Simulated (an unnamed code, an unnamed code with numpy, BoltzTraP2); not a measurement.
# Carriers in LiHF2, part 3 of 4

Wanted: the gap, valleys, effective masses and constant-relaxation-time transport of LiHF2.

unnamed code; DFT PBEsol, scalar-relativistic, plane waves, PAW.

So far, gap on the ground-state mesh (eV): step 2 (a first look on a coarse mesh) 8.39; step 3 (relaxing cell and atoms, k-mesh 10×10×6, smearing width 0.02 eV) 8.12.

### 6. Search between mesh points

An extremum need not lie on a mesh point. Small steps around each candidate give slope and curvature, and a Newton step moves towards the true extremum.

input.yaml reads:

```yaml
crystal:
  lattice:
    - [2.5772968232, -1.4957763656, -0.2626349015]
    - [2.5772968232, 1.4957763656, -0.2626349015]
    - [-2.9898457434, 0.0, 4.7066771643]
  atoms:
    - { symbol: Li, position: [0.0, 0.0, 0.0] }
    - { symbol: H, position: [0.0, 0.0, 0.5] }
    - { symbol: F, position: [0.1738648334, 0.1738648334, 0.760631106] }
    - { symbol: F, position: [0.8261351666, 0.8261351666, 0.239368894] }
kpoints:
  mp_grid: { grid: [10, 10, 6] }
hamiltonian:
  xc: pbesol
scf:
  occupations: { method: gaussian, width: 0.01 }
  n_extra_bands: 10
output:
  eigenvalues: true
  eigenstates:
    kpoints:
      - [0.083333333, 0.083333333, -0.5]
      - [0.120115515, 0.120115515, -0.54266992]
      - [0.061986192, 0.104680474, -0.5]
      - [0.07958511, 0.07958511, -0.432828126]
      - [0.094247556, 0.124436972, -0.53017219]
      - [0.124436972, 0.094247556, -0.53017219]
      - [0.106691869, 0.106691869, -0.482674503]
      - [0.111992658, 0.111992658, -0.577669877]
      - [0.065588231, 0.095777647, -0.452502313]
      - [0.07088902, 0.101078436, -0.547497687]
      - [0.046551151, 0.046551151, -0.45733008]
      - [0.104680474, 0.061986192, -0.5]
      - [0.087081557, 0.087081557, -0.567171874]
      - [0.072419111, 0.042229695, -0.46982781]
      - [0.042229695, 0.072419111, -0.46982781]
      - [0.059974797, 0.059974797, -0.517325497]
      - [0.054674009, 0.054674009, -0.422330123]
      - [0.101078436, 0.07088902, -0.547497687]
      - [0.095777647, 0.065588231, -0.452502313]
checkpoint:
  read: start.run
  write: ck
  compress: false
  write_wavefunctions: false
  write_every: 100000
```

On the command line:

```bash
$ dft run input.yaml --threads 2 --pin off --max-ram 5120MiB --backend cpu --events-out ev --progress --plain --runs-dir out
```

Numbers of over 12 decimals in the logs are rounded to 6 here.

The program printed:

```text
[...]
Crystal: 4 atoms, lattice volume = 33.940 Å³
Basis set: ecut = 420 eV, 651 PW (Γ)
Bands: 19, of which v1, the nominal top of the filled ones, is band 9 counted from 1 (8 counted from 0)
Symmetry: 4 space group operations
[...]
k-points: 172 of 600
[...]
SCF iter   2: F=-1823.355490 eV  HF=-1823.355490 eV  |F-HF|=9.21e-10  |Δ(HF+E_count)|=   8.14e-9  Δρ=2.08e-6  dr2=4.92e-10  ethr=2.51e-11  ⟨swp⟩=3.1  Hψ=7347  notcnv=0
SCF 1 converged in 2 iterations: F = -1823.355490 eV  dr2 = 4.92e-10
[...]
SCF converged after 2 iterations
Free energy (F): -1823.355490 eV
[...]
Internal energy: -1823.355490 eV  (E = F + TS)
E sigma→0 (E₀):  -1823.355490 eV
Fermi energy:    2.907982 eV
[...]
--- Band table (eV; the first three rows and the last of 172) ---
  k-point 0: bands = [... 5 lower, -1.5584, -1.3903, -1.3573, -1.3572, 6.9661, 11.7260, 15.6837, 17.2439, ... 6 higher]
  k-point 1: bands = [... 5 lower, -1.6291, -1.6291, -1.2828, -1.2828, 7.2299, 11.4043, 15.6768, 17.7838, ... 6 higher]
  k-point 2: bands = [... 5 lower, -1.7169, -1.7168, -1.1885, -1.1885, 7.7307, 11.0194, 15.1057, 18.3267, ... 6 higher]
  k-point 171: bands = [... 5 lower, -2.5185, -1.8733, -1.7536, -1.6268, 10.4135, 12.5272, 14.9866, 16.6499, ... 6 higher]
```

It took 1.5 s on 2 threads of Intel Xeon Platinum 8488C (Sapphire Rapids), shared host; peak memory 0.41 GiB; 2.8 s of CPU time.

### 7. Locating the extrema

input.yaml, the sections that differ from step 6:

```yaml
output:
  eigenvalues: true
  eigenstates:
    kpoints:
      - [0.076660361, 0.076660361, -0.51876537]
      - [0.088921089, 0.088921089, -0.532988676]
      - [0.069544648, 0.083776075, -0.51876537]
      - [0.075410954, 0.075410954, -0.496374745]
      - [0.080298436, 0.090361574, -0.528822766]
      - [0.090361574, 0.080298436, -0.528822766]
      - [0.08444654, 0.08444654, -0.512990204]
      - [0.08621347, 0.08621347, -0.544655329]
      - [0.070745327, 0.080808466, -0.502932807]
      - [0.072512257, 0.082575396, -0.534597932]
      - [0.064399634, 0.064399634, -0.504542063]
      - [0.083776075, 0.069544648, -0.51876537]
      - [0.077909769, 0.077909769, -0.541155994]
      - [0.073022287, 0.062959149, -0.508707973]
      - [0.062959149, 0.073022287, -0.508707973]
      - [0.068874183, 0.068874183, -0.524540535]
      - [0.067107253, 0.067107253, -0.49287541]
      - [0.082575396, 0.072512257, -0.534597932]
      - [0.080808466, 0.070745327, -0.502932807]
# crystal, kpoints, hamiltonian, scf, checkpoint: as in step 6
```

The program printed:

```text
[...]
Crystal: 4 atoms, lattice volume = 33.940 Å³
Basis set: ecut = 420 eV, 651 PW (Γ)
Bands: 19, of which v1, the nominal top of the filled ones, is band 9 counted from 1 (8 counted from 0)
Symmetry: 4 space group operations
[...]
k-points: 172 of 600
[...]
--- Band table (eV; the first three rows and the last of 172) ---
  k-point 0: bands = [... 5 lower, -1.5584, -1.3903, -1.3573, -1.3572, 6.9661, 11.7260, 15.6837, 17.2439, ... 6 higher]
  k-point 1: bands = [... 5 lower, -1.6291, -1.6291, -1.2828, -1.2828, 7.2299, 11.4043, 15.6768, 17.7838, ... 6 higher]
  k-point 2: bands = [... 5 lower, -1.7169, -1.7168, -1.1885, -1.1885, 7.7307, 11.0194, 15.1057, 18.3267, ... 6 higher]
  k-point 171: bands = [... 5 lower, -2.5185, -1.8733, -1.7536, -1.6268, 10.4135, 12.5272, 14.9866, 16.6499, ... 6 higher]
[key lines of the parts left out:]
SCF converged after 2 iterations
Free energy (F): -1823.355490 eV
Fermi energy:    2.907982 eV
```

It took 1.5 s on 2 threads; peak memory 0.41 GiB; 2.8 s of CPU time.

### 8. Effective masses

Central differences along 13 directions give the curvature at each extremum. Two step lengths are used, which the caption names.

input.yaml, the sections that differ from step 7:

```yaml
output:
  eigenvalues: true
  eigenstates:
    kpoints:
      - [0.0, 0.0, 0.0]
      - [0.003281516, 0.003281516, -0.00380679]
      - [-0.001904482, 0.001904482, 0.0]
      - [-0.000334397, -0.000334397, 0.005992727]
      - [0.000973711, 0.003667054, -0.002691807]
      - [0.003667054, 0.000973711, -0.002691807]
      - [0.002083928, 0.002083928, 0.001545691]
      - [0.002556837, 0.002556837, -0.006929305]
      [... 98 more points cut here ...]
# crystal, kpoints, hamiltonian, scf, checkpoint: as in step 7
```

The program printed:

```text
[...]
Crystal: 4 atoms, lattice volume = 33.940 Å³
Basis set: ecut = 420 eV, 651 PW (Γ)
Bands: 19, of which v1, the nominal top of the filled ones, is band 9 counted from 1 (8 counted from 0)
Symmetry: 4 space group operations
[...]
k-points: 172 of 600
[...]
SCF iter   2: F=-1823.355490 eV  HF=-1823.355490 eV  |F-HF|=9.21e-10  |Δ(HF+E_count)|=   8.14e-9  Δρ=2.08e-6  dr2=4.92e-10  ethr=2.51e-11  ⟨swp⟩=3.1  Hψ=7347  notcnv=0
SCF 1 converged in 2 iterations: F = -1823.355490 eV  dr2 = 4.92e-10
[...]
SCF converged after 2 iterations
Free energy (F): -1823.355490 eV
[...]
Internal energy: -1823.355490 eV  (E = F + TS)
E sigma→0 (E₀):  -1823.355490 eV
Fermi energy:    2.907982 eV
[...]
--- Band table (eV; the first three rows and the last of 172) ---
  k-point 0: bands = [... 5 lower, -1.5584, -1.3903, -1.3573, -1.3572, 6.9661, 11.7260, 15.6837, 17.2439, ... 6 higher]
  k-point 1: bands = [... 5 lower, -1.6291, -1.6291, -1.2828, -1.2828, 7.2299, 11.4043, 15.6768, 17.7838, ... 6 higher]
  k-point 2: bands = [... 5 lower, -1.7169, -1.7168, -1.1885, -1.1885, 7.7307, 11.0194, 15.1057, 18.3267, ... 6 higher]
  k-point 171: bands = [... 5 lower, -2.5185, -1.8733, -1.7536, -1.6268, 10.4135, 12.5272, 14.9866, 16.6499, ... 6 higher]
```

It took 2.1 s on 2 threads; peak memory 0.41 GiB; 3.9 s of CPU time.

This step gave:

| Item | Value |
| --- | --- |
| gap | 8.115 eV |
| least direct gap at the extrema | 8.323 eV |

Principal masses from central differences at 0.008 and 0.03 1/Å; none where several bands meet, where no mass tensor could be fitted or where the gap at the point is too small for a parabola. Band extrema:

```tsv
band	point	k1	k2	k3	valleys in the zone	degeneracy	E - E_VBM (eV)	direct gap there (eV)	m1 (m_e)	m2 (m_e)	m3 (m_e)	DOS mass of one valley (m_e)	conductivity mass (m_e)	non-parabolicity (1/eV)
conduction	Γ	0	0	0	1	1	8.115	8.323	0.735	0.735	0.744	0.738	0.738	-
valence	(0.07,0.07,-0.52)	0.0747	0.0747	0.4848	2	1	0	9.218	2.14	3.9	21.3	5.62	3.89	-
```

Cartesian directions of the cell. Directional masses, by row:

```tsv
band	point	branch from the edge	offset from the edge (eV)	m along 100 (m_e)	m along 010 (m_e)	m along 001 (m_e)	m along 110 (m_e)	m along 101 (m_e)	m along 011 (m_e)	m along 111 (m_e)
conduction	Γ	1	0	0.735	0.735	0.744	0.735	0.74	0.739	0.738
valence	(0.07,0.07,-0.52)	1	0	11.2	2.15	4.59	3.7	13.4	2.84	4.94
valence	(0.07,0.07,-0.52)	2	0.0973	2.03	8.67	6.52	3.45	2.15	7.48	2.98
```

The refined gap is 8.115 eV, within a few meV of the value on the ground-state mesh.

### 9. Transport from the interpolated bands

Boltzmann transport with one relaxation time: doping only moves the chemical potential, and τ drops out of the Seebeck and Hall coefficients.

This step: DFT PBEsol, scalar-relativistic, plane waves, PAW (unnamed code with numpy post-processing).

Numbers from this step:

```yaml
hole_density_of_states_mass_at_300_k: 14.3 m_e, all valleys
electron_density_of_states_mass_at_300_k: 0.744 m_e, all valleys; rough where light
gap_used: 8.115 eV
```

Rigid bands, constant relaxation time; rows that the mesh does not resolve are left out. Transport, by row, the first 40 of 47 rows:

```tsv
T (K)	doping (cm^-3, + holes)	mu - E_VBM (eV)	S x (uV/K)	S y (uV/K)	S z (uV/K)	sigma/tau x (1/(Ω m s))	sigma/tau y (1/(Ω m s))	sigma/tau z (1/(Ω m s))	kappa_e/tau x (W/(m K s))	kappa_e/tau y (W/(m K s))	kappa_e/tau z (W/(m K s))	S² sigma/tau x (W/(m K² s))	S² sigma/tau y (W/(m K² s))	S² sigma/tau z (W/(m K² s))	R_H, B along z (cm³/C)	Lorenz number (1e-8 V²/K²)	conductivity mass (m_e)	minority/majority carriers	mean S with tau ~ 1/DOS (uV/K)
300	-1.00e21	8.572	-24.4	-24.3	-21	3.50e19	3.45e19	2.96e19	2.50e14	2.48e14	2.13e14	2.08e10	2.04e10	1.31e10	-0.0062	2.39	0.853	1.30e-144	-12.9
300	-3.00e20	8.327	-52	-49.9	-48.6	1.08e19	1.10e19	1.02e19	7.59e13	7.74e13	7.08e13	2.93e10	2.74e10	2.40e10	-0.0208	2.33	0.792	5.80e-140	-30.2
300	-1.00e20	8.214	-99.3	-94.4	-95.6	3.62e18	3.87e18	3.57e18	2.36e13	2.51e13	2.30e13	3.56e10	3.45e10	3.26e10	-0.0624	2.16	0.765	1.40e-137	-67.8
300	-1.00e19	8.109	-263.5	-257.2	-260.4	3.58e17	4.07e17	3.65e17	2.08e12	2.27e12	2.05e12	2.48e10	2.69e10	2.47e10	-0.623	1.89	0.748	8.20e-135	-217.4
300	-3.00e18	8.074	-363.9	-357.8	-361.1	1.07e17	1.23e17	1.10e17	6.13e11	6.69e11	6.05e11	1.42e10	1.57e10	1.43e10	-2.08	1.85	0.747	1.10e-133	-315.2
300	-1.00e18	8.044	-457.6	-451.5	-454.9	3.57e16	4.09e16	3.65e16	2.03e11	2.22e11	2.01e11	7.48e9	8.35e9	7.55e9	-6.23	1.84	0.747	9.90e-133	-408.1
300	-1.00e17	7.984	-655.6	-649.5	-652.9	3.57e15	4.10e15	3.65e15	2.03e10	2.21e10	2.00e10	1.53e9	1.73e9	1.56e9	-62.3	1.84	0.747	1.00e-130	-605.7
300	1.00e17	0.246	1009	1009	1024	7.13e14	7.21e14	5.62e14	3.60e9	3.66e9	3.18e9	7.26e8	7.34e8	5.89e8	49.7	1.74	4.24	1.00e-130	977.9
300	1.00e18	0.1864	810.8	810.9	825.9	7.13e15	7.21e15	5.62e15	3.60e10	3.66e10	3.18e10	4.69e9	4.74e9	3.83e9	4.97	1.74	4.24	1.00e-132	779.4
300	3.00e18	0.158	716.1	716.2	731.2	2.14e16	2.16e16	1.68e16	1.08e11	1.10e11	9.54e10	1.10e10	1.11e10	9.01e9	1.66	1.74	4.24	1.10e-133	684.8
300	1.00e19	0.1268	612.4	612.5	627.5	7.13e16	7.20e16	5.62e16	3.60e11	3.66e11	3.18e11	2.67e10	2.70e10	2.21e10	0.497	1.74	4.24	1.00e-134	581.1
300	3.00e19	0.0983	517.9	518	533	2.14e17	2.16e17	1.68e17	1.08e12	1.10e12	9.55e11	5.73e10	5.80e10	4.79e10	0.166	1.75	4.24	1.10e-135	486.6
300	1.00e20	0.0666	414.5	414.6	429.6	7.11e17	7.19e17	5.62e17	3.62e12	3.67e12	3.19e12	1.22e11	1.24e11	1.04e11	0.0496	1.75	4.24	9.80e-137	383.4
300	3.00e20	0.0366	321	321.2	336.2	2.12e18	2.15e18	1.69e18	1.09e13	1.11e13	9.67e12	2.19e11	2.21e11	1.91e11	0.0164	1.77	4.26	1.00e-137	290.3
300	1.00e21	-1.00e-4	221.3	221.6	236.8	6.98e18	7.06e18	5.66e18	3.73e13	3.77e13	3.31e13	3.42e11	3.47e11	3.17e11	0.00481	1.83	4.29	7.40e-139	191.9
600	-1.00e21	8.567	-48.6	-48.8	-42.3	3.46e19	3.43e19	2.92e19	4.89e14	4.87e14	4.03e14	8.18e10	8.19e10	5.23e10	-0.00623	2.34	0.861	3.80e-72	-25.9
600	-3.00e20	8.317	-97.8	-94.9	-92.1	1.08e19	1.09e19	9.98e18	1.41e14	1.43e14	1.27e14	1.03e11	9.83e10	8.47e10	-0.0208	2.16	0.801	1.60e-69	-62.7
600	-1.00e20	8.193	-167.5	-162.1	-161.7	3.61e18	3.78e18	3.48e18	4.37e13	4.55e13	4.07e13	1.01e11	9.93e10	9.09e10	-0.0624	1.99	0.778	5.30e-68	-124.2
600	-3.00e19	8.105	-260.6	-253.9	-254.8	1.08e18	1.16e18	1.06e18	1.25e13	1.32e13	1.18e13	7.34e10	7.47e10	6.88e10	-0.208	1.89	0.769	9.70e-67	-212.5
600	-1.00e19	8.04	-352	-345	-346.3	3.60e17	3.89e17	3.55e17	4.11e12	4.33e12	3.87e12	4.46e10	4.63e10	4.25e10	-0.623	1.86	0.766	1.00e-65	-302
600	-3.00e18	7.975	-454.6	-447.5	-448.9	1.08e17	1.17e17	1.07e17	1.23e12	1.29e12	1.15e12	2.23e10	2.34e10	2.15e10	-2.08	1.85	0.765	1.20e-64	-403.8
600	-1.00e18	7.918	-548.9	-541.8	-543.2	3.60e16	3.90e16	3.55e16	4.08e11	4.30e11	3.84e11	1.08e10	1.15e10	1.05e10	-6.23	1.84	0.765	1.10e-63	-497.9
600	-1.00e17	7.798	-747.2	-740	-741.5	3.60e15	3.90e15	3.55e15	4.07e10	4.30e10	3.84e10	2.01e9	2.14e9	1.95e9	-62.3	1.84	0.765	1.10e-61	-696.1
600	1.00e17	0.5406	1088	1088	1109	6.40e14	6.46e14	5.80e14	5.68e9	5.65e9	6.13e9	7.58e8	7.64e8	7.14e8	42.5	1.56	4.53	1.10e-61	1054
600	1.00e18	0.4215	890	889.3	910.6	6.40e15	6.46e15	5.80e15	5.68e10	5.65e10	6.13e10	5.07e9	5.11e9	4.81e9	4.25	1.56	4.53	1.10e-63	856
600	3.00e18	0.3647	795.4	794.7	815.9	1.92e16	1.94e16	1.74e16	1.70e11	1.69e11	1.84e11	1.21e10	1.22e10	1.16e10	1.42	1.56	4.53	1.20e-64	761.3
600	1.00e19	0.3024	691.6	690.9	712.2	6.40e16	6.46e16	5.80e16	5.68e11	5.65e11	6.13e11	3.06e10	3.08e10	2.94e10	0.425	1.56	4.53	1.10e-65	657.6
600	3.00e19	0.2455	597	596.3	617.6	1.92e17	1.94e17	1.74e17	1.70e12	1.69e12	1.84e12	6.84e10	6.89e10	6.64e10	0.142	1.56	4.53	1.20e-66	562.9
600	1.00e20	0.1828	493.4	492.7	513.9	6.39e17	6.45e17	5.80e17	5.68e12	5.65e12	6.14e12	1.55e11	1.57e11	1.53e11	0.0424	1.56	4.53	1.10e-67	459.4
600	3.00e20	0.1249	399.1	398.4	419.6	1.91e18	1.93e18	1.74e18	1.71e13	1.70e13	1.85e13	3.04e11	3.06e11	3.07e11	0.0141	1.57	4.54	1.20e-68	365.2
600	1.00e21	0.0586	296.7	295.9	317.1	6.31e18	6.38e18	5.82e18	5.70e13	5.66e13	6.21e13	5.56e11	5.58e11	5.86e11	0.00414	1.58	4.57	9.80e-70	263.1
900	-1.00e21	8.558	-72	-72.3	-62.1	3.44e19	3.42e19	2.86e19	7.07e14	7.08e14	5.57e14	1.78e11	1.79e11	1.10e11	-0.00623	2.25	0.869	7.40e-48	-39.1
900	-3.00e20	8.299	-135.7	-133	-127.5	1.07e19	1.08e19	9.72e18	2.00e14	2.04e14	1.72e14	1.97e11	1.91e11	1.58e11	-0.0208	2.05	0.813	7.00e-46	-92.6
900	-1.00e20	8.157	-214.8	-210	-206.8	3.59e18	3.70e18	3.37e18	6.34e13	6.54e13	5.60e13	1.65e11	1.63e11	1.44e11	-0.0624	1.93	0.793	1.30e-44	-165.8
900	-3.00e19	8.043	-312.4	-306.7	-304.5	1.08e18	1.12e18	1.02e18	1.85e13	1.92e13	1.65e13	1.05e11	1.06e11	9.51e10	-0.208	1.87	0.786	1.90e-43	-260.5
900	-1.00e19	7.951	-405.3	-399.2	-397.4	3.59e17	3.76e17	3.43e17	6.12e12	6.37e12	5.47e12	5.90e10	6.00e10	5.42e10	-0.624	1.85	0.784	1.90e-42	-352.4
900	-3.00e18	7.856	-508.4	-502.2	-500.5	1.08e17	1.13e17	1.03e17	1.83e12	1.90e12	1.64e12	2.78e10	2.85e10	2.58e10	-2.08	1.84	0.783	2.10e-41	-455.1
900	-1.00e18	7.77	-602.8	-596.7	-595	3.59e16	3.77e16	3.44e16	6.10e11	6.34e11	5.45e11	1.30e10	1.34e10	1.22e10	-6.24	1.84	0.783	1.90e-40	-549.5
900	-1.00e17	7.591	-801.2	-795	-793.3	3.59e15	3.77e15	3.44e15	6.10e10	6.34e10	5.45e10	2.30e9	2.39e9	2.16e9	-62.4	1.84	0.783	1.90e-38	-747.8
900	1.00e17	0.8562	1130	1128	1156	5.63e14	5.66e14	5.70e14	6.58e9	6.52e9	8.51e9	7.18e8	7.20e8	7.62e8	38.9	1.41	4.97	1.90e-38	-
```

Mean of the diagonal. Seebeck coefficient against p-type doping:

```tsv
p-type doping (cm^-3)	300 K (μV/K)	600 K (μV/K)	900 K (μV/K)
1.0e17	1014	1095	1138
1.0e18	816	897	939
3.0e18	721	802	845
1.0e19	618	698	741
3.0e19	523	604	646
1.0e20	420	500	543
3.0e20	326	406	448
1.0e21	227	303	345
```

The density of states has structure finer than the step of the table below, so its rows give means over 0.25 eV, whole bins alone (the curve runs from -1.5 to 9.58 eV). Peaks (eV: height): -0.580: 6.97, -0.420: 9.62.

Table of density of states by energy, zero at the valence-band maximum; means over each step:

```tsv
energy (eV)	density of states (states/eV/cell)
-1.25	4.40
-1.00	5.04
-0.75	5.44
-0.50	6.99
-0.25	5.49
0.00	1.28
0.25	0
0.50	0
0.75	0
1.00	0
1.25	0
1.50	0
1.75	0
2.00	0
2.25	0
2.50	0
2.75	0
3.00	0
3.25	0
3.50	0
3.75	0
4.00	0
4.25	0
4.50	0
4.75	0
5.00	0
5.25	0
5.50	0
5.75	0
6.00	0
6.25	0
6.50	0
6.75	0
7.00	0
7.25	0
7.50	0
7.75	0
8.00	0.00105
8.25	0.0534
8.50	0.107
8.75	0.154
9.00	0.218
9.25	0.284
```

Settings: bands on 12×12×8 points, 1754 star functions (5 a point), sums on 70×70×40; no shift of the gap.

The thermal density-of-states mass of electrons, 0.74 mₑ, agrees with 0.74 mₑ from the curvature and the valley count.

[end of part 3 of 4]

[Launcher and loader lines and one remark on files are left out of these logs.]

[Logs are printed without paths, hosts, clocks, repeated set-up lines and the standing remarks that a program may print on its own settings, such as how far it seeks lower states.]

[Hosts, paths, dates, database ids (printed as entryN), source tags and the programs' standing remarks are cut or masked in the printed files.]
